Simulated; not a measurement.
# K2LiAlF6(110) slab with NH3 (100 atoms): geometry optimisation

How does K2LiAlF6(110) slab with NH3 (100 atoms) relax, and what do bonds, charges and levels look like afterwards?

Method: Kohn-Sham DFT, PBE+D3(BJ), PAW (set soft_2), plane waves.

## Step 1: The starting structure

The cell holds 100 atoms: 16 K, 8 Li, 8 Al, 48 F, 5 N and 15 H. Cell: a = 7.842 Å, b = 11.090 Å, c = 28.281 Å, α = 90.0°, β = 90.0°, γ = 90.0°. It derives from K2LiAlF6 (Fm-3m, COD entry). Fm-3m (COD entry) K2LiAlF6 (cell 7.842, 7.842, 7.842, 90, 90, 90), (110) slab of 2 repeat layers, 1 x 1 surface cells, 16 Å of vacuum; atoms within 3.33 Å of the bottom held; 5 NH3 on top sites; displaced by a Gaussian of 0.03 Å. Regions: slab, 80 atoms (16 K, 8 Li, 8 Al and 48 F); NH3 adsorbates, 20 atoms (5 N and 15 H). Vacuum lies along c.

## Step 2: Single point at the start

A single point comes first, to see the forces before anything moves.

The input, input.yaml:

```yaml
crystal:
  lattice:
    - [7.842, 0.0, 0.0]
    - [0.0, 11.09026, 0.0]
    - [0.0, 0.0, 28.281]
  atoms:
    - { symbol: K, position: [0.24752, 0.75126, 0.32921] }
    - { symbol: K, position: [0.24888, 0.24601, 0.32873] }
    - { symbol: K, position: [0.7495, 0.49483, 0.42642] }
    - { symbol: K, position: [0.75131, 0.99627, 0.42505] }
    [... 90 atom lines left out ...]
    - { symbol: H, position: [0.6491, 0.5376, 0.71678] }
    - { symbol: H, position: [0.74813, 0.41346, 0.71679] }
    - { symbol: "N", position: [0.25685, 0.49897, 0.70394] }
    - { symbol: H, position: [0.27508, 0.41334, 0.71786] }
    - { symbol: H, position: [0.33652, 0.56151, 0.71846] }
    - { symbol: H, position: [0.12996, 0.52375, 0.71747] }
kpoints:
  mp_grid: { grid: [2, 1, 1] }
hamiltonian:
  xc: pbe
  dispersion: d3bj
scf:
  occupations: { method: fermi_dirac, width: 0.05 }
output:
  forces: true
```

Command:

```console
$ dft run input.yaml --threads 4 --pin off --max-ram 8192MiB --backend cpu --events-out ev --progress --plain --runs-dir out
```

Run time: 40 s. Hardware: 4 threads of Arm Neoverse V2, shared host; peak memory 4.9 GiB.

The program notes that it cut back its work space to fit the memory limit.

Read from the output:

```
free energy            : -71629.1388 eV
free energy per atom   : -716.2914 eV/atom
SCF cycles             : 9
r.m.s. force component : 0.9923 eV/Å
longest force          : 5.119 eV/Å
Fermi energy           : 0.2681 eV
```

The r.m.s. force component of 0.99 eV/Å sets the starting point.

Neighbours are counted within 3.23 Å (F-K), 2.33 Å (F-Al), 2.46 Å (F-Li), 3.21 Å (K-N), 1.27 Å (H-N), 2.33 Å (Li-N).

Length of the force by element and coordination:

```tsv
element	coordination	atoms	mean length of the force (eV/Å)	spread	least	most
Al	all	8	2.15	1.02	1.10	4.19
F	all	48	0.941	0.476	0.200	1.99
F	3	8	0.816	0.397	0.200	1.43
F	5	8	1.35	0.489	0.469	1.99
F	6	32	0.868	0.434	0.232	1.94
H	all	15	1.45	0.758	0.339	2.80
K	all	16	0.946	0.922	0.113	3.02
K	9	5	0.971	0.154	0.672	1.10
K	10	3	2.73	0.210	2.53	3.02
K	12	8	0.261	0.0994	0.113	0.423
Li	all	8	1.47	1.86	0.119	5.04
Li	4	2	0.867	0.0057	0.861	0.872
Li	5	2	4.63	0.410	4.22	5.04
Li	6	4	0.182	0.0581	0.119	0.271
N	all	5	4.01	0.825	3.03	5.12
```

## Step 3: Relaxation

The atoms are relaxed in the fixed cell, aiming at the force tolerance of the input.

input.yaml, as its differences from that of step 2:

```diff
@@ -16 +16,6 @@
   forces: true
+relax:
+  f_tol: 0.03
+  max_steps: 60
+  constraints:
+    - { sites: [0, 1, 4, 5, 10, 11, 12, 15, 16, 17, 18, 19, 20, 21, 23, 25, 29, 31, 34, 35, 36, 37, 38, 39], fix: xyz }
```

Elapsed: 8.8 min, on 4 threads; peak memory 4.9 GiB.

Relaxation path:

```tsv
step	energy less that of the first step (eV)	largest force component, free atoms (eV/Å)
1	0.0000	5.0408
2	-3.5269	2.7162
3	-5.0279	1.1308
4	-5.6586	0.7651
5	-5.9915	0.7290
6	-6.2012	0.6840
7	-6.3610	0.4761
8	-6.4606	0.3328
9	-6.5623	0.1520
10	-6.6162	0.0553
11	-6.4603	1.0194
12	-6.6268	0.0275
13	-6.6294	0.1831
14	-6.6309	0.0573
15	-6.6322	0.0122
```

Relaxation step 11 was tried and not accepted.

The atoms that moved most (Å):

```tsv
atom	dx	dy	dz	length
H84	-0.771	0.245	1.398	1.615
H94	-0.613	-0.353	1.363	1.536
H100	0.628	-0.265	1.296	1.464
N93	-0.025	0.033	0.772	0.773
H91	0.510	0.474	0.328	0.769
N81	-0.068	0.002	0.721	0.724
N97	-0.035	0.009	0.714	0.715
H92	-0.537	0.192	0.384	0.687
```

The relaxation changed the energy by -66.3 meV/atom, and atoms moved by 0.36 Å r.m.s., 1.6 Å at most.

## Step 4: Local order after relaxation

Bonds before and after, by the cutoffs listed below:

```tsv
pair	bonds before	bonds after	mean before (Å)	mean after (Å)	spread before (Å)	spread after (Å)
F-K	168	168	2.776	2.781	0.044	0.046
F-Al	48	48	1.811	1.834	0.046	0.030
F-Li	40	40	2.115	2.082	0.046	0.070
K-N	3	3	2.263	2.889	0.016	0.014
H-N	15	15	1.015	1.024	0.037	0.003
Li-N	2	2	1.629	2.120	0.023	0.002
```

Normalised to the volume that the atoms fill. Pair distribution functions g(r), in bins of 0.2 Å:

```tsv
r (Å)	total	F-F	F-K	F-H	F-Al	F-Li	F-N
1.00	1.54	0.00	0.00	0.00	0.00	0.00	0.00
1.20	0.00	0.00	0.00	0.00	0.00	0.00	0.00
1.40	0.00	0.00	0.00	0.00	0.00	0.00	0.00
1.60	0.61	0.00	0.00	0.00	0.00	0.00	0.00
1.80	1.53	0.00	0.00	0.00	19.88	0.00	0.00
2.00	0.71	0.00	0.00	0.35	0.38	8.18	0.00
2.20	0.52	0.00	0.00	0.65	0.00	4.89	0.00
2.40	0.04	0.00	0.00	0.00	0.00	0.00	0.00
2.60	1.94	6.72	0.90	0.23	0.00	0.00	0.00
2.80	2.49	0.40	14.48	0.00	0.00	0.00	0.82
3.00	1.10	3.47	0.00	0.66	0.00	0.00	1.81
3.20	0.13	0.00	0.00	0.15	0.00	0.00	0.00
3.40	1.25	0.00	0.00	0.33	0.00	0.00	0.00
3.60	0.48	0.77	0.00	0.65	0.00	0.00	0.68
3.80	0.58	0.51	0.00	1.04	0.00	0.00	0.00
4.00	1.01	1.75	0.00	0.23	0.00	0.00	0.27
4.20	0.62	0.43	0.00	0.04	0.00	4.10	1.56
4.40	1.57	0.00	0.00	0.54	8.96	7.91	0.00
4.60	0.67	0.04	2.31	0.39	1.30	0.07	0.00
4.80	2.15	5.46	4.47	0.52	0.00	0.00	0.68
5.00	0.72	0.35	2.53	0.73	0.00	0.00	1.01
5.20	0.20	0.00	0.00	0.39	0.00	0.00	0.90
5.40	0.40	0.38	0.00	0.67	0.00	0.00	0.08
5.60	1.43	2.92	0.00	0.62	0.00	0.40	0.57
5.80	0.84	0.00	0.00	0.71	5.06	2.55	1.49
6.00	0.76	0.42	0.02	0.44	2.09	4.46	0.19
6.20	1.46	2.17	4.73	0.51	0.04	0.07	1.11
6.40	0.69	0.72	0.21	0.48	0.00	0.00	0.72
```

Bonds by pair of elements; cutoffs follow the first minimum of g(r), held within bounds set by covalent radii, and pairs that aren't listed don't count as bonded:

```tsv
pair A-B	cutoff (Å)	bonds	mean length (Å)	spread (Å)	shortest (Å)	B about A	A about B
F-K	3.27	168	2.78	0.046	2.62	3.5	10.5
F-Al	2.27	48	1.83	0.03	1.76	1	6
F-Li	2.46	40	2.08	0.07	1.92	0.833	5
K-N	3.33	3	2.89	0.014	2.87	0.188	0.6
H-N	1.27	15	1.02	0.003	1.02	1	3
Li-N	2.52	2	2.12	0.002	2.12	0.25	0.4
```

How many atoms have how many bonded neighbours:

```tsv
element	mean	1	3	4	5	6	9	10	12
Al	6	0	0	0	0	8	0	0	0
F	5.33	0	8	0	8	32	0	0	0
H	1	15	0	0	0	0	0	0	0
K	10.7	0	0	0	0	0	5	3	8
Li	5.25	0	0	2	2	4	0	0	0
N	4	0	0	5	0	0	0	0	0
```

Bond angles, per cent of each kind in bins of 5°:

```tsv
angle (°)	K-F-K	Al-F-K	K-F-Li	F-Al-F	F-Li-F
80–85	0.0	0.0	13.8	0.0	1.2
85–90	39.7	5.4	79.6	37.5	31.0
90–95	28.1	87.5	6.6	41.7	45.2
95–100	0.0	7.1	0.0	0.8	1.2
100–105	0.0	0.0	0.0	0.0	2.4
105–110	0.0	0.0	0.0	0.0	0.0
110–115	0.0	0.0	0.0	0.0	0.0
115–120	0.0	0.0	0.0	0.0	0.0
120–125	0.0	0.0	0.0	0.0	0.0
125–130	0.0	0.0	0.0	0.0	0.0
130–135	0.0	0.0	0.0	0.0	0.0
135–140	0.0	0.0	0.0	0.0	0.0
140–145	0.0	0.0	0.0	0.0	0.0
145–150	0.0	0.0	0.0	0.0	0.0
150–155	0.0	0.0	0.0	0.0	0.0
155–160	0.0	0.0	0.0	0.0	0.0
160–165	0.0	0.0	0.0	0.0	0.0
165–170	0.0	0.0	0.0	0.0	0.0
170–175	25.0	0.0	0.0	3.3	2.4
175–180	7.1	0.0	0.0	16.7	16.7
```

Bond angles (no mean is given where the spread exceeds 20°):

```tsv
angle	count	mean (°)	spread (°)
K-F-K	224	-	-
Al-F-K	168	92.7	1.6
K-F-Li	152	87.3	1.9
F-Al-F	120	-	-
F-Li-F	84	-	-
```

Bond length by coordination (bonds to H left out):

```tsv
element	coordination	atoms	mean bond length (Å)
F	3	8	2.42
F	5	8	2.45
F	6	32	2.51
K	9	5	2.77
K	10	3	2.79
K	12	8	2.79
Li	4	2	2.10
Li	5	2	2.03
Li	6	4	2.10
```

First main peaks of g(r), for some of the pairs, lie near 2.59 Å (F-F), 2.78 Å (F-K), 1.83 Å (F-Al), 2.08 Å (F-Li) and 2.93 Å (F-N). Counting bonds as in the table, all Al atoms have 6, 67 % of F atoms have 6, all H atoms have 1 and 50 % of K atoms have 12 bonded neighbours.

## Step 5: Single point at the relaxed geometry

The electronic structure is read at the final geometry, in a run of its own.

The input, input.yaml:

```yaml
crystal:
  lattice:
    - [7.842, 0.0, 0.0]
    - [0.0, 11.09026, 0.0]
    - [0.0, 0.0, 28.281]
  atoms:
    - { symbol: K, position: [0.24752, 0.75126, 0.32921] }
    - { symbol: K, position: [0.24888, 0.24601, 0.32873] }
    - { symbol: K, position: [0.75311, 0.49947, 0.42762] }
    - { symbol: K, position: [0.75336, 0.00071, 0.42772] }
    [... 90 atom lines left out ...]
    - { symbol: H, position: [0.66763, 0.57537, 0.72251] }
    - { symbol: H, position: [0.67157, 0.43022, 0.72312] }
    - { symbol: "N", position: [0.25244, 0.49982, 0.72919] }
    - { symbol: H, position: [0.33217, 0.42725, 0.72522] }
    - { symbol: H, position: [0.33158, 0.57271, 0.72518] }
    - { symbol: H, position: [0.20999, 0.4999, 0.76328] }
kpoints:
  mp_grid: { grid: [2, 1, 1] }
hamiltonian:
  xc: pbe
  dispersion: d3bj
scf:
  occupations: { method: fermi_dirac, width: 0.05 }
output:
  forces: true
  populations: intrinsic
  dos:
    method: { smearing: { sigma: 0.08 } }
    de: 0.1
    projected:
      site_lists:
        Al: [Al]
        F: [F]
        H: [H]
        K: [K]
        Li: [Li]
        slab: [0, 1, 2, 3, 4, 5, 6, 7, 8, 9, 10, 11, 12, 13, 14, 15, 16, 17, 18, 19, 20, 21, 22, 23, 24, 25, 26, 27, 28, 29, 30, 31, 32, 33, 34, 35, 36, 37, 38, 39, 40, 41, 42, 43, 44, 45, 46, 47, 48, 49, 50, 51, 52, 53, 54, 55, 56, 57, 58, 59, 60, 61, 62, 63, 64, 65, 66, 67, 68, 69, 70, 71, 72, 73, 74, 75, 76, 77, 78, 79]
        NH3_adsorbates: [80, 81, 82, 83, 84, 85, 86, 87, 88, 89, 90, 91, 92, 93, 94, 95, 96, 97, 98, 99]
  eigenvalues: true
  write_density: true
  write_potential: true
  volumetric_format: npy
  elf: true
```

Run time: 99 s. Hardware: 4 threads; peak memory 5 GiB.

The program notes that the exchange-correlation potential is rough where the density is thin.

Read from the output:

```
free energy                                      : -71635.7710 eV
free energy per atom                             : -716.3577 eV/atom
SCF cycles                                       : 9
r.m.s. force component                           : 0.4352 eV/Å
longest force                                    : 4.313 eV/Å
Fermi energy                                     : 0.6016 eV
gap (highest filled to lowest empty level) : 3.5 eV
```

Neighbours are counted within 3.27 Å (F-K), 2.27 Å (F-Al), 2.46 Å (F-Li), 3.33 Å (K-N), 1.27 Å (H-N), 2.52 Å (Li-N), the cutoffs taken from the relaxation.

Length of the force by element and coordination:

```tsv
element	coordination	atoms	mean length of the force (eV/Å)	spread	least	most
Al	all	8	0.989	1.71	0.0031	4.31
F	all	48	0.339	0.548	3.0e-4	1.77
F	3	8	0.563	0.604	0.0049	1.46
F	5	8	0.785	0.793	0.0026	1.77
F	6	32	0.171	0.334	3.0e-4	1.15
H	all	15	0.0041	0.002	0.001	0.0082
K	all	16	0.249	0.426	3.0e-4	1.03
K	9	5	0.791	0.392	0.0096	1.03
K	10	3	0.0074	0.004	0.0032	0.0128
K	12	8	9.0e-4	4.0e-4	3.0e-4	0.0014
Li	all	8	0.233	0.399	0.0011	0.978
Li	4	2	0.922	0.0552	0.867	0.978
Li	5	2	0.0055	0	0.0055	0.0056
Li	6	4	0.0015	4.0e-4	0.0011	0.0021
N	all	5	0.0052	0.0022	0.0025	0.0089
```

Intrinsic-atomic-orbital charges by element and coordination:

```tsv
element	coordination	atoms	mean charge (e)	spread	least	most
Al	all	8	1.36	0.0067	1.35	1.37
F	all	48	-0.661	0.0089	-0.678	-0.643
F	3	8	-0.659	0.0128	-0.678	-0.643
F	5	8	-0.668	0.0041	-0.677	-0.664
F	6	32	-0.660	0.0077	-0.674	-0.652
H	all	15	0.297	0.0031	0.293	0.303
K	all	16	0.895	0.0109	0.885	0.913
K	9	5	0.911	0.0014	0.910	0.913
K	10	3	0.887	0.0014	0.885	0.888
K	12	8	0.888	5.0e-4	0.887	0.889
Li	all	8	0.808	0.0226	0.786	0.848
Li	4	2	0.846	0.0017	0.844	0.848
Li	5	2	0.786	1.0e-4	0.786	0.786
Li	6	4	0.800	3.0e-4	0.799	0.800
N	all	5	-0.874	0.0157	-0.895	-0.855
```

By region:

```tsv
region	atoms	mean length of the force (eV/Å)	net charge (e)
slab	80	0.375	-0.09
NH3 adsorbates	20	0.004	0.09
```

States in the cell by windows of 1 eV, zero at the Fermi level; the larger projections on atomic orbitals stand beside the total:

```tsv
from (eV)	to (eV)	total	slab	F p	NH3 adsorbates
-10	-9	0.1	0.1	0.1	0.0
-9	-8	24.5	10.8	8.9	13.4
-8	-7	35.4	29.4	26.2	5.7
-7	-6	58.9	58.0	55.0	0.3
-6	-5	89.2	88.0	86.2	0.4
-5	-4	73.6	72.4	71.7	0.8
-4	-3	18.6	9.8	9.4	8.7
-3	-2	15.7	15.4	15.1	0.2
-2	-1	2.0	2.0	2.0	0.0
-1	1	0.0	0.0	0.0	0.0
1	2	1.0	0.2	0.0	0.5
2	3	4.9	2.3	0.1	1.2
3	4	12.5	5.2	0.2	2.3
4	5	16.0	5.1	0.3	2.1
```

The curve was stored every 0.100 eV, coarse against its broadening of 0.08 eV, so these counts are rough.

Between -26 and -10 eV lie 202 more states.

The stored curve holds about 520 of the 568 electrons; the rest, give or take the few that broadening carries across the Fermi level, lie in deeper levels below its range.

Not all projections were asked for or kept, so they needn't add up to the total.

The levels nearest the highest filled one (over half full), pooled over k-points and spins:

```tsv
level less the highest filled one (eV)	occupation
-0.54	2
-0.537	2
-0.462	2
-0.461	2
-5.0e-4	2
0	2
3.50	0
4.00	0
4.04	0
4.21	0
4.39	0
4.68	0
```

Planar average of the electrostatic potential energy along the normal, with the Fermi level as zero, after a running mean with a triangular window 4 Å wide at its base:

```tsv
height (Å)	potential energy (eV)
0.0	3.83
0.7	3.96
1.6	4.11
2.4	4.23
3.2	4.38
4.0	4.51
4.9	4.65
5.6	4.73
6.5	4.33
7.2	3.03
8.1	-0.07
8.8	-2.56
9.6	-3.62
10.5	-3.49
11.2	-3.50
12.1	-4.04
12.8	-3.53
13.7	-3.40
14.4	-3.68
15.3	-3.72
16.1	-3.43
16.9	-3.45
17.7	-3.63
18.6	-2.29
19.3	-1.05
20.0	-0.17
20.9	0.69
21.7	1.64
22.5	2.58
23.3	2.92
24.2	3.13
24.9	3.26
25.8	3.41
26.5	3.53
27.4	3.68
28.1	3.81
```

Mean intrinsic-atomic-orbital charges: Al +1.36, F -0.66, H +0.30, K +0.90, Li +0.81, N -0.87 e. The potential slopes across the vacuum by 0.17 eV/Å: the slab bears a dipole, and with periodic images along the normal there is no flat vacuum level to read.

## Step 6: What came out

```
energy change in the relaxation                  : -66.32 meV/atom
r.m.s. displacement                              : 0.356 Å
largest displacement                             : 1.615 Å
free energy per atom                             : -716.3577 eV/atom
r.m.s. force component                           : 0.4352 eV/Å
gap (highest filled to lowest empty level) : 3.5 eV
wall time of the 3 DFT runs                      : 11 min
```

What this shows: Relaxation lowers the energy by 66.3 meV/atom and moves atoms by 0.36 Å r.m.s.; the r.m.s. force component goes from 0.99 to 0.44 eV/Å, held atoms included. By the final cutoffs no bond was broken or made. First to last step the energy falls by 6.632 eV; the largest move, 1.62 Å, is that of H84. The F-Li bonds go from 2.115 Å (spread 0.046) to 2.082 Å (spread 0.070). Counting bonds as in the table, all Al atoms have 6, 67 % of F atoms have 6, all H atoms have 1 and 50 % of K atoms have 12 bonded neighbours. The highest filled and lowest empty levels differ by 3.50 eV on the run's k-points; the mesh holds the band edges only if they fold onto it, so the gap at this level can be narrower or closed, and states at the surface or the caps may set it.

What to keep in mind: The slab bears a dipole and has periodic images along its normal, so a spurious field crosses the vacuum. 24 atoms were held in place, and force statistics include the forces on them.

[Logs are printed without paths, hosts, clocks, repeated set-up lines and the standing remarks that a program may print on its own settings, such as how far it seeks lower states.]

[Hosts, paths, dates, database ids (printed as entryN), source tags and the programs' standing remarks are cut or masked in the printed files.]
